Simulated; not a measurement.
## Polarisability and absorbance of two-dimensional SnS2 (model structure)

Aim: how much light one layer of SnS2 (model structure) absorbs, and at which energies. The cell was made here by substitution or stacking, whether or not such a phase is known.

Main program and level: unnamed code; DFT, PBE, plane-wave PAW, default files, scalar-relativistic, independent-particle optical response without local fields.

## 1. The starting structure

The cell holds 3 atoms: 1 Sn and 2 S. Cell: a = 3.668 Å, b = 3.668 Å, c = 29.711 Å, α = 90.0°, β = 90.0°, γ = 90.0°. All Ge replaced by Sn in a single layer of GeS2. Vacuum lies along c. The height across the vacuum is the one that the program set for its solve, not the one typed.

As a file:

```cif
data_structure
_symmetry_space_group_name_H-M 'P 1'
_symmetry_Int_Tables_number 1
_cell_length_a 3.6681
_cell_length_b 3.6681
_cell_length_c 29.7112
_cell_angle_alpha 90.000
_cell_angle_beta 90.000
_cell_angle_gamma 90.000
_cell_volume 399.75
loop_
_atom_site_label
_atom_site_type_symbol
_atom_site_fract_x
_atom_site_fract_y
_atom_site_fract_z
_atom_site_occupancy
Sn1 Sn 0.00000 0.50000 0.31655 1
S2 S 0.00000 0.00000 0.36629 1
S3 S 0.50000 0.50000 0.26681 1
```

## 2. Relaxation

The structure was built or cut out here, so it is relaxed before any spectrum is computed.

This step: DFT, PBE, plane-wave PAW, default files, scalar-relativistic, relaxation.

input.yaml

```yaml
crystal:
  lattice:
    - [3.66805766, 0.0, 0.0]
    - [0.0, 3.66805766, 0.0]
    - [0.0, 0.0, 18.80997154]
  atoms:
    - { symbol: Sn, position: [0.0, 0.5, 0.5] }
    - { symbol: S, position: [0.0, 0.0, 0.57856416] }
    - { symbol: S, position: [0.5, 0.5, 0.42143584] }
  periodic: [true, true, false]
kpoints:
  mp_grid: { grid: [6, 6, 1] }
scf:
  occupations: { method: fermi_dirac, width: 0.05 }
hamiltonian:
  xc: pbe
  pseudopotentials: { kind: paw }
output:
  forces: true
  stress: true
relax:
  f_tol: 0.02
  max_steps: 50
  cell: {}
```

Started as:

```
$ dft run input.yaml --threads 4 --pin off --max-ram 8192MiB --backend cpu --events-out ev --progress --plain --runs-dir out
```

Numbers of over 12 decimals in the logs are rounded to 6 here.

What it wrote:

```text
Warning: crystal.periodic: the lattice vector that does not repeat stood 0.000° off the slab's normal, 18.810 Å along it as the deck builds it. The run solves the slab on a vector along the normal, 29.711 Å long, with every atom where it was (on the deck's vector they left 15.85 Å outside them, and the widest stretch free of ions among them is 1.48 Å). A fractional position that the run reports is one of the run's ce [...]
crystal.periodic: the lattice vector that does not repeat stood 0.000° off the slab's normal, 18.810 Å along it as the deck builds it. The run solves the slab on a vector along the normal, 29.711 Å long, with every atom where it was (on the deck's vector they left 15.85 Å outside them, and the widest stretch free of ions among them is 1.48 Å). A fractional position that the run reports is one of the run's cell, which [...]
Engine: dft, aarch64-unknown-linux-gnu
Pseudopotentials: kind: paw
Pseudopotential: Sn, paw, valence charge 14, recommended cutoff 420 eV (normal), Sn.paw
Pseudopotential: S, paw, valence charge 6, recommended cutoff 420 eV (normal), S.paw
Functional definition: PBE
  parameter kappa = 0.804
  parameter beta = 0.066725
  exchange = pbe_x(kappa = kappa, mu = beta*pi^2/3)
  correlation = pbe_c(beta = beta)
Crystal: 3 atoms, lattice volume = 399.753 Å³
Basis set: ecut = 420 eV, 7819 PW (Γ), exchange–correlation on 50×50×400 points (8 copies of the dense FFT grid, shifted against one another)
Bands: 17, of which v1, the nominal top of the filled ones, is band 13 counted from 1 (12 counted from 0)
Symmetry: 8 space group operations
Space group: P-4m2 (ITA 115), of the structure as read, at distance tolerance 7.4e-5 Å
k-points: 10 of 36
Non-local potential: Sn, projectors of the file, l = 0: 2, l = 1: 2, l = 2: 2, l = 3: 2
Non-local potential: S, projectors of the file, l = 0: 2, l = 1: 2, l = 2: 2
PAW form: soft (Blöchl's): semilocal exchange-correlation on the pseudo side does not see the compensation charge
PAW one-centre angular grid: Sn, 590 points (default); XC on 64 Gauss nodes
PAW one-centre angular grid: S, 110 points (default); XC on 64 Gauss nodes
Initial density: superposition of atomic densities (neutral atoms: chi_scale 0, normalization atom), corrected by the library's trained network
Initial wavefunctions: pseudopotential atomic-orbital guess
Functional: x = pbe(κ = 0.804, μ = 0.219515), c = pbe(β = 0.066725)
SCF iter   1: F=—  HF=-7829.052467 eV  |F-HF|=—  |Δ(HF+E_count)|=         —  Δρ=6.12e-4  dr2=2.47e-3  ethr=1.77e-3  ⟨swp⟩=13.1  Hψ=1589  notcnv=0
preconditioner: auto → Resta (q_TF=auto, 1.730 Å⁻¹)  ε∞=1.6  [insulator: Δε(μ)=1.805 eV  Ē_g=9.773 eV  σ=0.050 eV  W_gap=1.00  n_scr=28 (ndim 8)  ℏωp=7.4 eV  f_vac=0.777  D(μ)=0.00/eV (n_scr^D=0)  ε∞_Penn≈1.6  vacuum switching on, ρ_ref=6.9e-3 e/Å³]
SCF iter   2: F=—  HF=-7829.052596 eV  |F-HF|=—  |Δ(HF+E_count)|=   1.29e-4  Δρ=3.27e-4  dr2=4.87e-4  ethr=9.49e-6  ⟨swp⟩=3.9  Hψ=506  notcnv=0
SCF iter   3: F=—  HF=-7829.053189 eV  |F-HF|=—  |Δ(HF+E_count)|=   5.94e-4  Δρ=1.29e-4  dr2=8.87e-5  ethr=1.87e-6  ⟨swp⟩=2.3  Hψ=250  notcnv=0
SCF iter   4: F=—  HF=-7829.053439 eV  |F-HF|=—  |Δ(HF+E_count)|=   2.50e-4  Δρ=3.94e-5  dr2=1.15e-5  ethr=3.41e-7  ⟨swp⟩=3.8  Hψ=388  notcnv=0
SCF iter   5: F=—  HF=-7829.053451 eV  |F-HF|=—  |Δ(HF+E_count)|=   1.24e-5  Δρ=1.51e-5  dr2=9.09e-7  ethr=4.42e-8  ⟨swp⟩=2.8  Hψ=327  notcnv=0
SCF iter   6: F=-7829.053452 eV  HF=-7829.053452 eV  |F-HF|=2.76e-8  |Δ(HF+E_count)|=   6.37e-7  Δρ=2.30e-6  dr2=3.08e-8  ethr=3.85e-10  ⟨swp⟩=5.3  Hψ=948  notcnv=0
SCF 1 converged in 6 iterations: F = -7829.053452 eV  dr2 = 3.08e-8
  greatest PAW one-centre occupation: 0.992 electrons in one spin orbital (limit 2), on the Sn atom at site 0 (counted from 0), in its partial waves of l = 2
relax step   1: F+E_penalty+E_count = -7829.05345213 eV  Δ(F+E_penalty+E_count) = +0.000e0 eV  max|allowed force component| = 1.281e0 eV/Å  Δτ_max = 0.0000 Å  P = +3.892 N/m  Ω = 399.753 Å³  fix = [c, alpha, beta]  reactions: c +0.000 N/m  (6 SCF iters, dr2 threshold 1.00e-7 eV, accepted)
Crystal: 3 atoms, lattice volume = 411.076 Å³
Basis set: ecut = 420 eV, 8059 PW (Γ), exchange–correlation on 50×50×400 points (8 copies of the dense FFT grid, shifted against one another)
Initial density: handed on by an earlier stage of this run
Initial wavefunctions: those handed on with the density
iter 1 solved again at ethr=1.55e-4 eV; its pass at ethr=3.10e-3 eV (dr2=4.04e-2 eV) is discarded
SCF iter   1: F=—  HF=-7829.216394 eV  |F-HF|=—  |Δ(HF+E_count)|=         —  Δρ=2.57e-3  dr2=4.13e-2  ethr=1.55e-4  ⟨swp⟩=2.0  Hψ=1464  notcnv=0
preconditioner: auto → Resta (q_TF=auto, 1.722 Å⁻¹)  ε∞=1.6  [insulator: Δε(μ)=1.461 eV  Ē_g=9.254 eV  σ=0.050 eV  W_gap=1.00  n_scr=28 (ndim 8)  ℏωp=7.3 eV  f_vac=0.770  D(μ)=0.00/eV (n_scr^D=0)  ε∞_Penn≈1.6  vacuum switching on, ρ_ref=6.2e-3 e/Å³]
SCF iter   2: F=—  HF=-7829.205295 eV  |F-HF|=—  |Δ(HF+E_count)|=   1.11e-2  Δρ=1.04e-3  dr2=4.02e-3  ethr=1.55e-4  ⟨swp⟩=2.3  Hψ=270  notcnv=0
SCF iter   3: F=—  HF=-7829.205182 eV  |F-HF|=—  |Δ(HF+E_count)|=   1.13e-4  Δρ=4.64e-4  dr2=8.11e-4  ethr=1.55e-5  ⟨swp⟩=2.6  Hψ=274  notcnv=0
SCF iter   4: F=—  HF=-7829.205197 eV  |F-HF|=—  |Δ(HF+E_count)|=   1.43e-5  Δρ=1.52e-4  dr2=8.21e-5  ethr=3.12e-6  ⟨swp⟩=2.5  Hψ=242  notcnv=0
SCF iter   5: F=—  HF=-7829.205111 eV  |F-HF|=—  |Δ(HF+E_count)|=   8.57e-5  Δρ=3.19e-5  dr2=3.20e-6  ethr=3.16e-7  ⟨swp⟩=3.0  Hψ=286  notcnv=0
SCF iter   6: F=-7829.205114 eV  HF=-7829.205114 eV  |F-HF|=6.85e-8  |Δ(HF+E_count)|=   2.95e-6  Δρ=4.83e-6  dr2=1.06e-7  ethr=1.15e-9  ⟨swp⟩=5.1  Hψ=952  notcnv=0
SCF 2 converged in 6 iterations: F = -7829.205114 eV  dr2 = 1.06e-7
relax step   2: F+E_penalty+E_count = -7829.20511401 eV  Δ(F+E_penalty+E_count) = -1.517e-1 eV  max|allowed force component| = 2.414e-1 eV/Å  Δτ_max = 0.1047 Å  P = +0.611 N/m  Ω = 411.076 Å³  energy of the carried Pulay correction = -5.739e-4 eV  fix = [c, alpha, beta]  reactions: c +0.000 N/m  (6 SCF iters, dr2 threshold 3.00e-7 eV, accepted)
Crystal: 3 atoms, lattice volume = 421.251 Å³
Basis set: ecut = 420 eV, 8187 PW (Γ), exchange–correlation on 50×50×400 points (8 copies of the dense FFT grid, shifted against one another)
iter 1 solved again at ethr=1.38e-5 eV; its pass at ethr=3.10e-3 eV (dr2=3.58e-3 eV) is discarded
SCF iter   1: F=—  HF=-7829.223999 eV  |F-HF|=—  |Δ(HF+E_count)|=         —  Δρ=9.09e-4  dr2=3.82e-3  ethr=1.38e-5  ⟨swp⟩=3.0  Hψ=1473  notcnv=0
preconditioner: auto → Resta (q_TF=auto, 1.715 Å⁻¹)  ε∞=1.6  [insulator: Δε(μ)=1.429 eV  Ē_g=9.287 eV  σ=0.050 eV  W_gap=1.00  n_scr=28 (ndim 8)  ℏωp=7.2 eV  f_vac=0.774  D(μ)=0.00/eV (n_scr^D=0)  ε∞_Penn≈1.6  vacuum switching on, ρ_ref=6.3e-3 e/Å³]
SCF iter   2: F=—  HF=-7829.223111 eV  |F-HF|=—  |Δ(HF+E_count)|=   8.88e-4  Δρ=4.13e-4  dr2=6.50e-4  ethr=1.38e-5  ⟨swp⟩=2.6  Hψ=254  notcnv=0
SCF iter   3: F=—  HF=-7829.223009 eV  |F-HF|=—  |Δ(HF+E_count)|=   1.02e-4  Δρ=1.55e-4  dr2=2.00e-4  ethr=2.50e-6  ⟨swp⟩=3.5  Hψ=318  notcnv=0
SCF iter   4: F=—  HF=-7829.222861 eV  |F-HF|=—  |Δ(HF+E_count)|=   1.48e-4  Δρ=3.58e-5  dr2=3.65e-6  ethr=7.67e-7  ⟨swp⟩=2.0  Hψ=226  notcnv=0
SCF iter   5: F=-7829.222863 eV  HF=-7829.222864 eV  |F-HF|=9.78e-8  |Δ(HF+E_count)|=   2.25e-6  Δρ=6.99e-6  dr2=2.35e-7  ethr=1.15e-9  ⟨swp⟩=5.7  Hψ=975  notcnv=0
SCF 3 converged in 5 iterations: F = -7829.222863 eV  dr2 = 2.35e-7
relax step   3: F+E_penalty+E_count = -7829.22286342 eV  Δ(F+E_penalty+E_count) = -1.775e-2 eV  max|allowed force component| = 2.988e-2 eV/Å  Δτ_max = 0.0343 Å  P = +0.242 N/m  Ω = 421.251 Å³  energy of the carried Pulay correction = -1.076e-3 eV  fix = [c, alpha, beta]  reactions: c +0.000 N/m  (5 SCF iters, dr2 threshold 3.00e-7 eV, accepted)
[...]
relax step   4: F+E_penalty+E_count = -7829.22412431 eV  Δ(F+E_penalty+E_count) = -1.261e-3 eV  max|allowed force component| = 4.864e-3 eV/Å  Δτ_max = 0.0096 Å  P = +0.037 N/m  Ω = 425.466 Å³  energy of the carried Pulay correction = -1.281e-3 eV  fix = [c, alpha, beta]  reactions: c +0.000 N/m  (5 SCF iters, dr2 threshold 8.69e-8 eV, accepted)
Basis set: ecut = 420 eV, 8267 PW (Γ), exchange–correlation on 54×54×400 points (8 copies of the dense FFT grid, shifted against one another)
Initial wavefunctions: pseudopotential atomic-orbital guess (no wavefunctions were taken with the density)
iter 1 solved again at ethr=1.91e-6 eV; its pass at ethr=3.10e-3 eV (dr2=4.97e-4 eV) is discarded
SCF iter   1: F=—  HF=-7829.225403 eV  |F-HF|=—  |Δ(HF+E_count)|=         —  Δρ=2.41e-5  dr2=4.04e-7  ethr=1.91e-6  ⟨swp⟩=3.9  Hψ=2012  notcnv=0
eigensolver tolerance schedule: the retry pair's looser diagonalisation over-reported the residual by 1227.54 of it (diagonalisation noise at 3.11 of the residual, at the tolerance the schedule requests for it); recorded, not acted on — ethr = c·dr2/N_el stays at c = 1.0e-1
preconditioner: auto → Resta (q_TF=auto, 1.712 Å⁻¹)  ε∞=1.6  [insulator: Δε(μ)=1.428 eV  Ē_g=9.278 eV  σ=0.050 eV  W_gap=1.00  n_scr=28 (ndim 8)  ℏωp=7.2 eV  f_vac=0.774  D(μ)=0.00/eV (n_scr^D=0)  ε∞_Penn≈1.6  vacuum switching on, ρ_ref=6.2e-3 e/Å³]
SCF iter   2: F=—  HF=-7829.225302 eV  |F-HF|=—  |Δ(HF+E_count)|=   1.01e-4  Δρ=1.14e-5  dr2=8.97e-8  ethr=1.55e-9  ⟨swp⟩=4.4  Hψ=484  notcnv=0
SCF iter   3: F=—  HF=-7829.225305 eV  |F-HF|=—  |Δ(HF+E_count)|=   2.81e-6  Δρ=3.35e-6  dr2=7.45e-9  ethr=3.45e-10  ⟨swp⟩=2.3  Hψ=271  notcnv=0
SCF iter   4: F=—  HF=-7829.225305 eV  |F-HF|=—  |Δ(HF+E_count)|=   4.86e-7  Δρ=4.07e-7  dr2=1.64e-9  ethr=2.86e-11  ⟨swp⟩=2.7  Hψ=332  notcnv=0
SCF iter   5: F=—  HF=-7829.225305 eV  |F-HF|=—  |Δ(HF+E_count)|=  7.72e-10  Δρ=1.76e-7  dr2=9.10e-11  ethr=6.31e-12  ⟨swp⟩=2.8  Hψ=276  notcnv=0
SCF iter   6: F=-7829.225305 eV  HF=-7829.225305 eV  |F-HF|=3.04e-10  |Δ(HF+E_count)|=  5.19e-10  Δρ=2.57e-8  dr2=4.21e-12  ethr=1.00e-12  ⟨swp⟩=9.2  Hψ=1041  notcnv=0
SCF 5 converged in 6 iterations: F = -7829.225305 eV  dr2 = 4.21e-12
relax step   5: F+E_penalty+E_count = -7829.22530515 eV  Δ(F+E_penalty+E_count) = -1.181e-3 eV  max|allowed force component| = 3.789e-3 eV/Å  Δτ_max = 0.0000 Å  P = +0.036 N/m  Ω = 425.466 Å³  fix = [c, alpha, beta]  reactions: c +0.000 N/m  stress off target by 3.61e-2 N/m on what of the cell is left free  SCF on the basis re-selected at this cell (its energy is not comparable with the rows above)  (6 SCF iters)
basis re-selected at this cell: Δ(F+E_penalty+E_count) = -1.181e-3 eV, ΔP = -0.001 N/m vs the last step (what re-selecting the basis moved, of the pressure what is left beyond the Pulay correction that the steps carried, after the strain that the cell walked since its last selection, with what the two solves' SCF thresholds leave and, on support functions, any second-order correction that the steps lacked; it is no measure of the basis error at this ecutwfc). The dense FFT grid was sized anew with the basis: this SCF ran on 27×27×200 points, the steps before it on 25×25×200, so part of this shift can come from that change (see relax.cell in the input reference). [rest of the remark cut]
SCF converged after 6 iterations
Free energy (F): -7829.225305 eV
Harris-Foulkes:  -7829.225305 eV  (|F-HF|=3.04e-10)
Internal energy: -7829.225305 eV  (E = F + TS)
E sigma→0 (E₀):  -7829.225305 eV
Entropy (-TS):   -0.000000 eV (-0.000 meV/atom)
Fermi energy:    -5.374577 eV
--- Per-component energies (eV) ---
  E_band       = -453.654493
  E_kinetic    = 397.580877
  E_local      = -27430.866660  (includes V_loc(G=0)·N_el)
  E_nonlocal   = 26.598536
  E_hartree    = 13596.491588
  E_xc         = -573.536677
  E_vxc        = -266.906857  (∫ρ·V_xc dr)
  E_paw        = -5341.964063  (= ΣΔE_a)
  E_vpaw       = -373.043585  (= ΣTr[D̂ρ^β])
  E_aug_tail   = 0.000003  (compensation charges beyond the density's cutoff)
  E_ewald      = 11496.471092
  E_smearing   = -0.000000  (= −TS)
  E_closure    = -0.000000  (closes the sum)
  Σ components = -7829.225305   (vs F -7829.225305, Δ=0.00e0)
--- Forces (eV/Å), atoms counted from 1 ---
  atom   1  Sn     0.00000000     0.00000000    -0.00000000
  atom   2  S      0.00000000     0.00000000     0.00378948
  atom   3  S      0.00000000    -0.00000000    -0.00378948
  max |Σ_I F_I| component: 2.80e-16 eV/Å
--- 2D stress c σ (N/m, compression-positive) ---
        0.036089       0.000000       0.000000
        0.000000       0.036089       0.000000
        0.000000       0.000000       0.000000
  P = ½ c Tr σ = 0.0361 N/m
--- Relaxed structure (4 steps of the walk, 4 accepted, 1 SCFs on fresh bases) ---
  F+E_penalty+E_count = -7829.22530515 eV   max|allowed force component| = 3.789e-3 eV/Å   (the final SCF, on the basis selected at the relaxed cell)
  cell:  # Å, volume = 425.4664 Å³
    - [3.784189, 0.0, 0]
    - [0.0, 3.784189, 0.0]
    - [0, 0.0, 29.711158]
  atoms:
    - { symbol: Sn, position: [0, 0.500000, 0.316547] }
    - { symbol: S, position: [0, 0.0, 0.368333] }
    - { symbol: S, position: [0.500000, 0.500000, 0.264762] }
```

Run time: 6.7 s. Hardware: 4 threads of Arm Neoverse V2, shared host; peak memory 0.58 GiB.

With the open boundary the program solves in a cell lengthened to 29.7 Å along the normal; volumes below are of that cell.

Relaxation path:

| step | energy less that of the first step (eV) | largest force component (eV/Å) | volume (Å³) |
| --- | --- | --- | --- |
| 1 | 0.0000 | 1.2809 | 399.75 |
| 2 | -0.1517 | 0.2414 | 411.08 |
| 3 | -0.1694 | 0.0299 | 421.25 |
| 4 | -0.1707 | 0.0049 | 425.47 |
| 5* | -0.1719 | 0.0038 | 425.47 |

Relaxation steps marked * repeat the geometry before them on a plane-wave basis chosen anew for their cell, so energy and pressure can jump there.

Forces are held to the 8 operations that the run works with; a distortion that breaks them can't arise in this run.

| cell as run | before | after | change |
| --- | --- | --- | --- |
| a (Å) | 3.668 | 3.784 | +3.2 % |
| b (Å) | 3.668 | 3.784 | +3.2 % |

The atoms that moved most (Å, along periodic axes as changes of fractional coordinates times the final cell, across vacuum about the mean position):

| atom | dx | dy | dz | length |
| --- | --- | --- | --- | --- |
| S2 | 0.000 | 0.000 | 0.061 | 0.061 |
| S3 | 0.000 | 0.000 | -0.061 | 0.061 |

The relaxed structure:

```cif
data_structure
_symmetry_space_group_name_H-M 'P 1'
_symmetry_Int_Tables_number 1
_cell_length_a 3.7842
_cell_length_b 3.7842
_cell_length_c 29.7112
_cell_angle_alpha 90.000
_cell_angle_beta 90.000
_cell_angle_gamma 90.000
_cell_volume 425.47
loop_
_atom_site_label
_atom_site_type_symbol
_atom_site_fract_x
_atom_site_fract_y
_atom_site_fract_z
_atom_site_occupancy
Sn1 Sn 0.00000 0.50000 0.31655 1
S2 S 0.00000 0.00000 0.36833 1
S3 S 0.50000 0.50000 0.26476 1
```

The relaxation ends with a largest force component of 0.0038 eV/Å.

[end of part 1 of 2]

[Logs are printed without paths, hosts, clocks, repeated set-up lines and the standing remarks that a program may print on its own settings, such as how far it seeks lower states.]

[Hosts, paths, dates, database ids (printed as entryN), source tags and the programs' standing remarks are cut or masked in the printed files.]
